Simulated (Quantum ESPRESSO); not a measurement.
# CrPdO2 with spin–orbit coupling along several axes

Which axis do the moments of CrPdO2 prefer, and by how much?

Program: Quantum ESPRESSO 7.5. Level of theory: PBE; plane waves with PseudoDojo 0.4.1 SR PBE standard potentials, then spin–orbit coupling on the fully relativistic files of the same set. Results are calculated unless marked as measured.

In doubt: a PseudoDojo file used here is known to give poor structures and forces, which bears on pressures, cells, forces and phonons.

**1. The starting structure**

The structure is trigonal, space group R-3m (No. 166). Conventional cell: a = 2.944 Å, b = 2.944 Å, c = 18.058 Å, α = 90.00°, β = 90.00°, γ = 120.00°. Nearest to Cr lie 6 O at 1.97 Å. Nearest to Pd lie 2 O at 2.01 Å. Nearest to O lie 3 Cr at 1.97 Å and 1 Pd at 2.01 Å. Farther neighbours and most contacts between anions are not listed.

The cell comes from Materials Project 2023-11-01, a database of computed structures, and need not be the stable phase.

**2. Collinear run on scalar-relativistic files**

pw.in reads:

```
&CONTROL
  calculation = 'scf'
  prefix = 'pwscf'
  outdir = './tmp'
  pseudo_dir = './pseudo'
  disk_io = 'low'
/
&SYSTEM
  ibrav = 0
  celldm(1) = 8
  nat = 4
  ntyp = 3
  ecutwfc = 70
  nbnd = 32
  occupations = 'smearing'
  smearing = 'fd'
  degauss = 0.00734986
  nspin = 2
  starting_magnetization(1) = 0.2143
  starting_magnetization(2) = 0
  starting_magnetization(3) = 0
/
&ELECTRONS
  conv_thr = 8d-11
  electron_maxstep = 150
  mixing_beta = 0.3
/
ATOMIC_SPECIES
Cr     51.9961 Cr.upf
Pd    106.4200 Pd.upf
O      15.9990 O.upf
CELL_PARAMETERS alat
   0.3477229035402    0.2007579119502    1.4218766217815
  -0.3477229035402    0.2007579119502    1.4218766217815
   0.0000000000000   -0.4015158239240    1.4218766217815
ATOMIC_POSITIONS crystal
Cr      0.5000000000    0.5000000000    0.5000000000
Pd      0.0000000000    0.0000000000    0.0000000000
O       0.8886740900    0.8886740900    0.8886740900
O       0.1113259100    0.1113259100    0.1113259100
K_POINTS automatic
8 8 8 0 0 0
```

On the command line:

```
$ OMP_NUM_THREADS=1 mpirun -n 8 pw.x -nk 8 -in pw.in > pw.out
```

The program printed:

```text
Program PWSCF v.7.5 starts

     Message from routine setup:
     using ibrav=0 with symmetry is DISCOURAGED, use correct ibrav instead

     K-points division:     npool     =       8
     Subspace diagonalization in iterative solution of the eigenvalue problem:

     G-vector sticks info
     --------------------
     sticks:   dense  smooth     PW     G-vecs:    dense   smooth      PW
     Sum        1415    1415    463                24079    24079    4469

     Using Slab Decomposition

     bravais-lattice index     =            0
     lattice parameter (alat)  =       8.0000  a.u.
     unit-cell volume          =     304.9222 (a.u.)^3
     number of atoms/cell      =            4
     number of atomic types    =            3
     number of electrons       =        44.00
     number of Kohn-Sham states=           32
     kinetic-energy cutoff     =      70.0000  Ry
     charge density cutoff     =     280.0000  Ry
     scf convergence threshold =      8.0E-11
     mixing beta               =       0.3000
     number of iterations used =            8  plain     mixing
     Exchange-correlation= PBE
                           (   1   4   3   4   0   0   0)

     celldm(1)=   8.000000  celldm(2)=   0.000000  celldm(3)=   0.000000
     celldm(4)=   0.000000  celldm(5)=   0.000000  celldm(6)=   0.000000

     crystal axes: (cart. coord. in units of alat)
               a(1) = (   0.347723   0.200758   1.421877 )
               a(2) = (  -0.347723   0.200758   1.421877 )
               a(3) = (   0.000000  -0.401516   1.421877 )

     reciprocal axes: (cart. coord. in units 2 pi/alat)
               b(1) = (  1.437927  0.830187  0.234432 )
               b(2) = ( -1.437927  0.830187  0.234432 )
               b(3) = ( -0.000000 -1.660375  0.234432 )

     PseudoPot. # 1 for Cr read from file:
     Cr.upf
     Pseudo is Norm-conserving + core correction, Zval = 14.0
     Generated using ONCVPSP code by D. R. Hamann
     Using radial grid of 1638 points,  6 beta functions with:
                l(1) =   0
                l(2) =   0
                l(3) =   1
                l(4) =   1
                l(5) =   2
                l(6) =   2

     PseudoPot. # 2 for Pd read from file:
     Pd.upf
     Pseudo is Norm-conserving + core correction, Zval = 18.0
     Generated using ONCVPSP code by D. R. Hamann
     Using radial grid of 1252 points,  6 beta functions with:
                l(1) =   0
                l(2) =   0
                l(3) =   1
                l(4) =   1
                l(5) =   2
                l(6) =   2

     PseudoPot. # 3 for O  read from file:
     O.upf
     Pseudo is Norm-conserving + core correction, Zval =  6.0
     Generated using ONCVPSP code by D. R. Hamann
     Using radial grid of  936 points,  5 beta functions with:
                l(1) =   0
                l(2) =   0
                l(3) =   1
                l(4) =   1
                l(5) =   2

     atomic species   valence    mass     pseudopotential
     Cr               14.00    51.99610     Cr( 1.00)
     Pd               18.00   106.42000     Pd( 1.00)
     O                 6.00    15.99900     O ( 1.00)

     Starting magnetic structure
     atomic species   magnetization
     Cr              0.214
     Pd              0.000
     O               0.000

     12 Sym. Ops., with inversion, found

   Cartesian axes

     site n.     atom                  positions (alat units)
         1        Cr     tau(   1) = (   0.0000000  -0.0000000   2.1328149  )
         2        Pd     tau(   2) = (   0.0000000   0.0000000   0.0000000  )
         3        O      tau(   3) = (   0.0000000  -0.0000000   3.7907547  )
         4        O      tau(   4) = (   0.0000000  -0.0000000   0.4748751  )

     number of k points=    65  Fermi-Dirac smearing, width (Ry)=  0.0073
                       cart. coord. in units 2pi/alat
        k(    1) = (   0.0000000   0.0000000   0.0000000), wk =   0.0019531
        k(    2) = (  -0.0000000  -0.2075468   0.0293040), wk =   0.0117188
        k(    3) = (  -0.0000000  -0.4150936   0.0586080), wk =   0.0117188
        k(    4) = (  -0.0000000  -0.6226405   0.0879120), wk =   0.0117188
        k(    5) = (   0.0000000   0.8301873  -0.1172160), wk =   0.0058594
        [... 60 further k-points ...]

     Dense  grid:    24079 G-vectors     FFT dimensions: (  64,  64,  64)

     Check: negative core charge=   -0.000006
     Generating pointlists ...
     new r_m :   0.1921 (alat units)  1.5370 (a.u.) for type    1
     new r_m :   0.1959 (alat units)  1.5671 (a.u.) for type    2
     new r_m :   0.1921 (alat units)  1.5370 (a.u.) for type    3

     Initial potential from superposition of free atoms

     starting charge      43.9984, renormalised to      44.0000
     Starting wfcs are   27 randomized atomic wfcs +    5 random wfcs

     Self-consistent Calculation

     iteration #  1     ecut=    70.00 Ry     beta= 0.30
     Davidson diagonalization with overlap
     ethr =  1.00E-02,  avg # of iterations =  6.2

     total energy              =    -514.37438305 Ry
     estimated scf accuracy    <       3.02065682 Ry

     total magnetization       =     2.53 Bohr mag/cell
     absolute magnetization    =     2.70 Bohr mag/cell

     iteration #  2     ecut=    70.00 Ry     beta= 0.30
     Davidson diagonalization with overlap
     ethr =  6.87E-03,  avg # of iterations =  2.0

     total energy              =    -514.69268481 Ry
     estimated scf accuracy    <       3.95705632 Ry

     total magnetization       =     1.45 Bohr mag/cell
     absolute magnetization    =     1.68 Bohr mag/cell

     iteration #  3     ecut=    70.00 Ry     beta= 0.30
     Davidson diagonalization with overlap
     ethr =  6.87E-03,  avg # of iterations =  1.1

     total energy              =    -515.10906631 Ry
     estimated scf accuracy    <       0.83933707 Ry

     total magnetization       =     2.63 Bohr mag/cell
     absolute magnetization    =     2.88 Bohr mag/cell

     [... further iterations left out ...]

     iteration # 13     ecut=    70.00 Ry     beta= 0.30
     Davidson diagonalization with overlap
     ethr =  3.10E-10,  avg # of iterations =  1.5

     total energy              =    -515.21415209 Ry
     estimated scf accuracy    <       0.00000002 Ry

     total magnetization       =     2.86 Bohr mag/cell
     absolute magnetization    =     2.96 Bohr mag/cell

     iteration # 14     ecut=    70.00 Ry     beta= 0.30
     Davidson diagonalization with overlap
     ethr =  4.02E-11,  avg # of iterations =  1.5

     total energy              =    -515.21415210 Ry
     estimated scf accuracy    <          3.7E-09 Ry

     total magnetization       =     2.86 Bohr mag/cell
     absolute magnetization    =     2.96 Bohr mag/cell

     iteration # 15     ecut=    70.00 Ry     beta= 0.30
     Davidson diagonalization with overlap
     ethr =  8.39E-12,  avg # of iterations =  1.6

     total energy              =    -515.21415210 Ry
     estimated scf accuracy    <          1.8E-10 Ry

     total magnetization       =     2.86 Bohr mag/cell
     absolute magnetization    =     2.96 Bohr mag/cell

     iteration # 16     ecut=    70.00 Ry     beta= 0.30
     Davidson diagonalization with overlap
     ethr =  4.18E-13,  avg # of iterations =  2.0

     Magnetic moment per site  (integrated on atomic sphere of radius R)
     atom   1 (R=0.192)  charge= 10.8903  magn=  2.3208
     atom   2 (R=0.196)  charge= 13.9523  magn=  0.0191
     atom   3 (R=0.192)  charge=  5.4907  magn= -0.0020
     atom   4 (R=0.192)  charge=  5.4907  magn= -0.0020

     End of self-consistent calculation

     Number of k-points >= 100: set verbosity='high' to print the bands.

     the Fermi energy is    13.7248 ev

!    total energy              =    -515.21415210 Ry
     estimated scf accuracy    <          6.2E-11 Ry
     smearing contrib. (-TS)   =      -0.00353766 Ry
     internal energy E=F+TS    =    -515.21061443 Ry

     The total energy is F=E-TS. E is the sum of the following terms:
     one-electron contribution =    -193.95638575 Ry
     hartree contribution      =     121.63891602 Ry
     xc contribution           =     -85.55532081 Ry
     ewald contribution        =    -357.33782390 Ry

     total magnetization       =     2.86 Bohr mag/cell
     absolute magnetization    =     2.96 Bohr mag/cell

     convergence has been achieved in  16 iterations

=------------------------------------------------------------------------------=
   JOB DONE.
=------------------------------------------------------------------------------=
```

The job ended after 3.6 min (8 MPI ranks of AMD EPYC 7R43, shared host; peak memory 1.2 GiB; 29 min of CPU time).

Spin moment in the atom's sphere by atom:

| atom | spin moment in the atom's sphere (μB) |
| --- | --- |
| Cr1 | 2.32 |
| Pd2 | 0.02 |
| O3 | 0.00 |
| O4 | 0.00 |

Numbers from this step:

```
smearing term TS       : 0.04813 eV
magnetization          : 2.86 μB
absolute magnetization : 2.959 μB
final state            : ferromagnetic
```

**3. One pass along [001] on 10×10×10**

Each pass runs in a folder of its own that holds a copy of a collinear save from that input. The collinear spin density is turned to the axis, and its potential is diagonalised once with spin–orbit coupling on fully relativistic PseudoDojo files; the sums over occupied states, with the smearing term, are then compared.

pass.in reads:

```
&CONTROL
  calculation = 'nscf'
  prefix = 'pwscf'
  outdir = './tmp'
  pseudo_dir = './pseudo_fr'
  disk_io = 'nowf'
/
&SYSTEM
  ibrav = 0
  celldm(1) = 8
  nat = 4
  ntyp = 3
  ecutwfc = 70
  nbnd = 62
  occupations = 'smearing'
  smearing = 'fd'
  degauss = 0.00734986
  noncolin = .true.
  lspinorb = .true.
  lforcet = .true.
  starting_magnetization(1) = 0.2143
  angle1(1) = 0
  angle2(1) = -0
  starting_magnetization(2) = 0
  angle1(2) = 0
  angle2(2) = -0
  starting_magnetization(3) = 0
  angle1(3) = 0
  angle2(3) = -0
/
&ELECTRONS
  conv_thr = 8d-11
  electron_maxstep = 150
  mixing_beta = 0.3
  startingpot = 'file'
  startingwfc = 'random'
  diago_thr_init = 1d-09
  diago_full_acc = .true.
/
ATOMIC_SPECIES
Cr     51.9961 Cr.upf
Pd    106.4200 Pd.upf
O      15.9990 O.upf
CELL_PARAMETERS alat
   0.3477229035402    0.2007579119502    1.4218766217815
  -0.3477229035402    0.2007579119502    1.4218766217815
   0.0000000000000   -0.4015158239240    1.4218766217815
ATOMIC_POSITIONS crystal
Cr      0.5000000000    0.5000000000    0.5000000000
Pd      0.0000000000    0.0000000000    0.0000000000
O       0.8886740900    0.8886740900    0.8886740900
O       0.1113259100    0.1113259100    0.1113259100
K_POINTS automatic
10 10 10 0 0 0
```

On the command line:

```
$ OMP_NUM_THREADS=1 mpirun -n 8 pw.x -nk 8 -in pass.in > pass.out
```

The program printed:

```text
[banner, memory and clock lines left out]
Program PWSCF v.7.5 starts

     Fixed quantization axis for GGA:     0.000000   -0.000000    1.000000
     Message from routine setup:
     using ibrav=0 with symmetry is DISCOURAGED, use correct ibrav instead

     bravais-lattice index     =            0
     lattice parameter (alat)  =       8.0000  a.u.
     unit-cell volume          =     304.9222 (a.u.)^3
     number of atoms/cell      =            4
     number of atomic types    =            3
     number of electrons       =        44.00
     number of Kohn-Sham states=           62
     kinetic-energy cutoff     =      70.0000  Ry
     charge density cutoff     =     280.0000  Ry
     Exchange-correlation= PBE
                           (   1   4   3   4   0   0   0)
     Noncollinear calculation with spin-orbit

     [... lines left out ...]
     PseudoPot. # 1 for Cr read from file:
     Cr.upf
     Pseudo is Norm-conserving + core correction, Zval = 14.0

     PseudoPot. # 2 for Pd read from file:
     Pd.upf
     Pseudo is Norm-conserving + core correction, Zval = 18.0

     PseudoPot. # 3 for O  read from file:
     O.upf
     Pseudo is Norm-conserving + core correction, Zval =  6.0

     atomic species   valence    mass     pseudopotential
     Cr               14.00    51.99610     Cr( 1.00)
     Pd               18.00   106.42000     Pd( 1.00)
     O                 6.00    15.99900     O ( 1.00)

     12 Sym. Ops., with inversion, found

   Cartesian axes

     site n.     atom                  positions (alat units)
         1        Cr     tau(   1) = (   0.0000000  -0.0000000   2.1328149  )
         2        Pd     tau(   2) = (   0.0000000   0.0000000   0.0000000  )
         3        O      tau(   3) = (   0.0000000  -0.0000000   3.7907547  )
         4        O      tau(   4) = (   0.0000000  -0.0000000   0.4748751  )

     number of k points=   116  Fermi-Dirac smearing, width (Ry)=  0.0073

     Number of k-points >= 100: set verbosity='high' to print them.

     Dense  grid:    24079 G-vectors     FFT dimensions: (  64,  64,  64)

     Check: negative core charge=   -0.000006
     Generating pointlists ...
     new r_m :   0.1921 (alat units)  1.5370 (a.u.) for type    1
     new r_m :   0.1959 (alat units)  1.5671 (a.u.) for type    2
     new r_m :   0.1921 (alat units)  1.5370 (a.u.) for type    3
     Message from routine read_rhog:
     some spin components not found

 -----------
Spin angles Theta, Phi (degree) =   0.0000 -0.0000
 -----------

     The potential is recalculated from file :
     [... lines left out ...]
     Starting wfcs are random

     Band Structure Calculation
     Davidson diagonalization with overlap

     ethr =  1.00E-09,  avg # of iterations = 34.5

     End of band structure calculation

     Number of k-points >= 100: set verbosity='high' to print the bands.

     the Fermi energy is    13.8385 ev
     (compare with:    13.7248 eV, computed in scf)
```

Elapsed: 8 min, on 8 MPI ranks; peak memory 1 GiB; 64 min of CPU time.

**4. One pass along [100] on 10×10×10**

Changes to pass.in since step 3:

```diff
@@ -21,10 +21,10 @@
   starting_magnetization(1) = 0.2143
-  angle1(1) = 0
-  angle2(1) = -0
+  angle1(1) = 90
+  angle2(1) = 0
   starting_magnetization(2) = 0
-  angle1(2) = 0
-  angle2(2) = -0
+  angle1(2) = 90
+  angle2(2) = 0
   starting_magnetization(3) = 0
-  angle1(3) = 0
-  angle2(3) = -0
+  angle1(3) = 90
+  angle2(3) = 0
 /
```

The program printed:

```text
     [... lines left out ...]
Program PWSCF v.7.5 starts
     [... lines left out ...]
     number of atoms/cell      =            4
     [... lines left out ...]
     number of electrons       =        44.00
     number of Kohn-Sham states=           62
     kinetic-energy cutoff     =      70.0000  Ry
     charge density cutoff     =     280.0000  Ry
     [... lines left out ...]
     Noncollinear calculation with spin-orbit
     [... lines left out ...]
      4 Sym. Ops., with inversion, found
     [... lines left out ...]
     number of k points=   282  Fermi-Dirac smearing, width (Ry)=  0.0073
     [... lines left out ...]
Spin angles Theta, Phi (degree) =  90.0000  0.0000
     [... lines left out ...]
     the Fermi energy is    13.8382 ev
     (compare with:    13.7248 eV, computed in scf)
```

The job ended after 19 min (8 MPI ranks; peak memory 1 GiB; 2.6 h of CPU time).

**5. One pass along (0.87 0.50 0.00) on 10×10×10**

Changes to pass.in since step 4:

```diff
@@ -22,9 +22,9 @@
   angle1(1) = 90
-  angle2(1) = 0
+  angle2(1) = 30
   starting_magnetization(2) = 0
   angle1(2) = 90
-  angle2(2) = 0
+  angle2(2) = 30
   starting_magnetization(3) = 0
   angle1(3) = 90
-  angle2(3) = 0
+  angle2(3) = 30
 /
```

The program printed:

```text
     [... lines left out ...]
Program PWSCF v.7.5 starts
     [... lines left out ...]
     number of atoms/cell      =            4
     [... lines left out ...]
     number of electrons       =        44.00
     number of Kohn-Sham states=           62
     kinetic-energy cutoff     =      70.0000  Ry
     charge density cutoff     =     280.0000  Ry
     [... lines left out ...]
     Noncollinear calculation with spin-orbit
     [... lines left out ...]
      4 Sym. Ops., with inversion, found
     [... lines left out ...]
     number of k points=   282  Fermi-Dirac smearing, width (Ry)=  0.0073
     [... lines left out ...]
Spin angles Theta, Phi (degree) =  90.0000 30.0000
     [... lines left out ...]
     the Fermi energy is    13.8382 ev
     (compare with:    13.7248 eV, computed in scf)
```

It took 18 min on 8 MPI ranks; peak memory 1 GiB.

**6. The smearing term**

The sum of energies times occupations is what pw.x prints as eband (for fewer than 100 k points). With Fermi–Dirac smearing the quantity to compare holds −TS as well, computed here from the energies and weights in the run's XML file (meV a cell, from the first axis, mesh 10×10×10):

| axis | plain sum | −TS | free energy |
| --- | --- | --- | --- |
| [001] | 0.0000 | 0.0000 | 0.0000 |
| [100] | -0.0629 | 0.0743 | 0.0115 |
| (0.87 0.50 0.00) | -0.0629 | 0.0743 | 0.0115 |

**7. The axes together**

A pass yields neither state nor moment: for the force theorem these columns are the collinear run's. Anisotropy, by row:

| way | mesh | axis | state | energy less the first axis' (meV a primitive cell) | largest spin moment (μB) | CPU time (s) |
| --- | --- | --- | --- | --- | --- | --- |
| force theorem | 10x10x10 | [001] | ferromagnetic | 0 | 2.321 | 3832 |
| force theorem | 10x10x10 | [100] | ferromagnetic | 0.01147 | 2.321 | 9228 |
| force theorem | 10x10x10 | (0.87 0.50 0.00) | ferromagnetic | 0.01147 | 2.321 | 8707 |

**8. What came out**

```yaml
state: ferromagnetic
largest_spin_moment: 2.32 μB
easy_axis_of_those_tried_on_this_mesh: not resolved
energy_along_100_less_001_force_theorem: 0.0115 meV a primitive cell, 0.041 MJ/m³
```

On 10×10×10, leaving out the smearing term would shift a difference by 0.074 meV, against 0.011 meV for the largest, and would turn a sign. Differences this small usually change with the mesh, so the easy axis is taken as not resolved. One mesh cannot show that the size is converged, and with itinerant moments even the sign can change with the mesh. Shape anisotropy is not included. The moments were started parallel in the primitive cell; if the crystal orders otherwise, its anisotropy is another. Energies are free energies at an electronic temperature of 1160 K, which lowers moments and differences where the moments are itinerant. No Hubbard term acts here. In such compounds local and semilocal functionals without one often delocalise the d electrons, and can shrink or lose moments and miss the size, sign and order of the couplings. The cutoff lies under the 94 Ry that these files are usually run at. The smearing term is large for its width, so states at the Fermi level are partly filled: at this level the cell is a metal or has a gap of a few widths at most.

[Logs and program files are shortened in this print: banners, set-up blocks, solver, clock and traceback lines can be left out without a mark of their own.]

[Logs are printed without paths, hosts, clocks, repeated set-up lines and the standing remarks that a program may print on its own settings, such as how far it seeks lower states.]

[Hosts, paths, dates, database ids (printed as entryN), source tags and the programs' standing remarks are cut or masked in the printed files.]

[Where a cell is said to come from a database of computed structures, the database is the Materials Project.]
